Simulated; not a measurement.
Records of electronic-structure calculations.

```
! title: Mg3ZnC (Pm-3m): phonons and vibrational spectra
! method: DFT PBEsol, scalar-relativistic, plane waves, PAW; PAW set soft_1
! program: unnamed code
! settings of one run: cutoff 420 eV, 8×8×8 k-mesh, 4×4×4 q-mesh, Methfessel-Paxton occupations, smearing width 0.2 eV, PAW set soft 1
! cost: 4 runs, 12 min in all on 4 threads of Intel Xeon Platinum 8559C (Emerald Rapids), shared host (the runs of this entry)
! notes: With no gap, or one that is small against the smearing, the frequencies hang on the k mesh and the smearing, most of all near Kohn anomalies. The PAW files were made for PBE and serve the other functionals too. These are harmonic frequencies at zero temperature: anharmonic shifts, linewidths and thermal expansion are left out.
! space group after relaxation (within 0.01 Å): Pm-3m
! volume per atom: 16.6 Å³
! electronic character: no gap on this mesh
! highest optical mode at the zone centre (no LO-TO term): 569 cm⁻¹
! lowest optical zone-centre mode: 122 cm⁻¹
! lowest mode on the q mesh (acoustic modes at Γ apart): 60.8 cm⁻¹
! highest frequency on the path or at a solved wavevector: 577 cm⁻¹
! zero-point energy per atom: 45.1 meV
! heat capacity at 300 K: 21.7 J/(mol atoms K)
! vibrational entropy at 300 K: 28.5 J/(mol atoms K)
! Debye temperature (second moment): 542 K
! imaginary modes on the 4×4×4 q mesh: none
CELL_PARAMETERS angstrom
4.36249 0.00000 0.00000
0.00000 4.36249 0.00000
0.00000 0.00000 4.36249
ATOMIC_POSITIONS crystal
Mg 0.00000 0.50000 0.50000
Mg 0.50000 0.50000 0.00000
Mg 0.50000 0.00000 0.50000
Zn 0.00000 0.00000 0.00000
C 0.50000 0.50000 0.50000
```

[Logs are printed without paths, hosts, clocks, repeated set-up lines and the standing remarks that a program may print on its own settings, such as how far it seeks lower states.]

[Hosts, paths, dates, database ids (printed as entryN), source tags and the programs' standing remarks are cut or masked in the printed files.]
